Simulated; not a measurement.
# AlRu (Pm-3m): stress along the axis against strain, fitted and tested on a withheld row

System: AlRu (Pm-3m), 1 Al and 1 Ru in the cell. From the study “AlRu (Pm-3m): modes against uniaxial strain along [110]”.

Method: DFT LDA, scalar-relativistic, plane waves, PAW; PAW set soft_1. Settings shared by all rows: cutoff 420 eV. The runs are without spin polarisation, although the cell has an odd electron count. The PAW files were made for PBE; the program adapts parts of them to the functional of the run, but their partial waves stay those of PBE, an approximation that was not tested in this session. Only the zone centre was solved, so an instability at another wavevector cannot show here.

Stress is positive in compression; energies are extrapolated to zero smearing, and E0 is that at rest; the edges not held and the atoms are relaxed in each cell; all runs use 16×16×16 k points and Methfessel-Paxton smearing of 0.2 eV.

Results; the value marked ? is withheld:

```csv
strain (%),stress along the axis (GPa)
-4,13.27
-3,9.85
-2,6.48
-1,3.20
0,0.00
1,-3.09
2,-6.05
3,-8.88
4,?
```

**Question.** Fit the rows given and predict the stress along the axis at strain = 4 %.

**Law.** Hooke's law makes the stress proportional to the strain at first, and higher-order elasticity bends the line, so a cubic is fitted; stress is positive in compression. In symbols, σ = c0 + c1 x + c2 x² + c3 x³, x in %, with stress along the axis in GPa.

**Fit.** Least squares on 8 rows gives c0 = 8.0087e-4, c1 = -3.1447, c2 = 0.053701 and c3 = 0.0026263.

```csv
strain (%),computed,fit,computed − fit
-4,13.27,13.271,-0.001
-3,9.85,9.847,0.003
-2,6.48,6.484,-0.004
-1,3.20,3.197,0.003
0,0.00,0.001,-0.001
1,-3.09,-3.088,-0.002
2,-6.05,-6.053,0.003
3,-8.88,-8.879,-0.001
```

The slope at zero strain gives a Young’s modulus of −100 c1 = 314 GPa along [110].

**Prediction.** At strain = 4 % the law predicts -11.551 GPa. The computed value is -11.58 GPa, 0.029 below the prediction (0.3 % of it). The row lies beyond the fitted rows, so this is an extrapolation. The miss is 12 times the rms residual of the fit, 0.003.

Wall times in the study that this comes from, which may hold more runs than are used here (LDA, AlRu, 2 atoms, cutoff 420 eV), all on 4 threads of Arm Neoverse V1, shared host:

| run | k-mesh | runs | wall time |
| --- | --- | --- | --- |
| cell relaxation | 6×6×6 | 1 | 1.1 s |
| cell relaxation | 14×14×14 | 1 | 2.3 s |
| cell relaxation | 16×16×16 | 9 | 2.8 to 16 s each |
| DFPT phonons | 16×16×16 | 9 | 8.8 to 41 s each |

[Logs are printed without paths, hosts, clocks, repeated set-up lines and the standing remarks that a program may print on its own settings, such as how far it seeks lower states.]

[Hosts, paths, dates, database ids (printed as entryN), source tags and the programs' standing remarks are cut or masked in the printed files.]
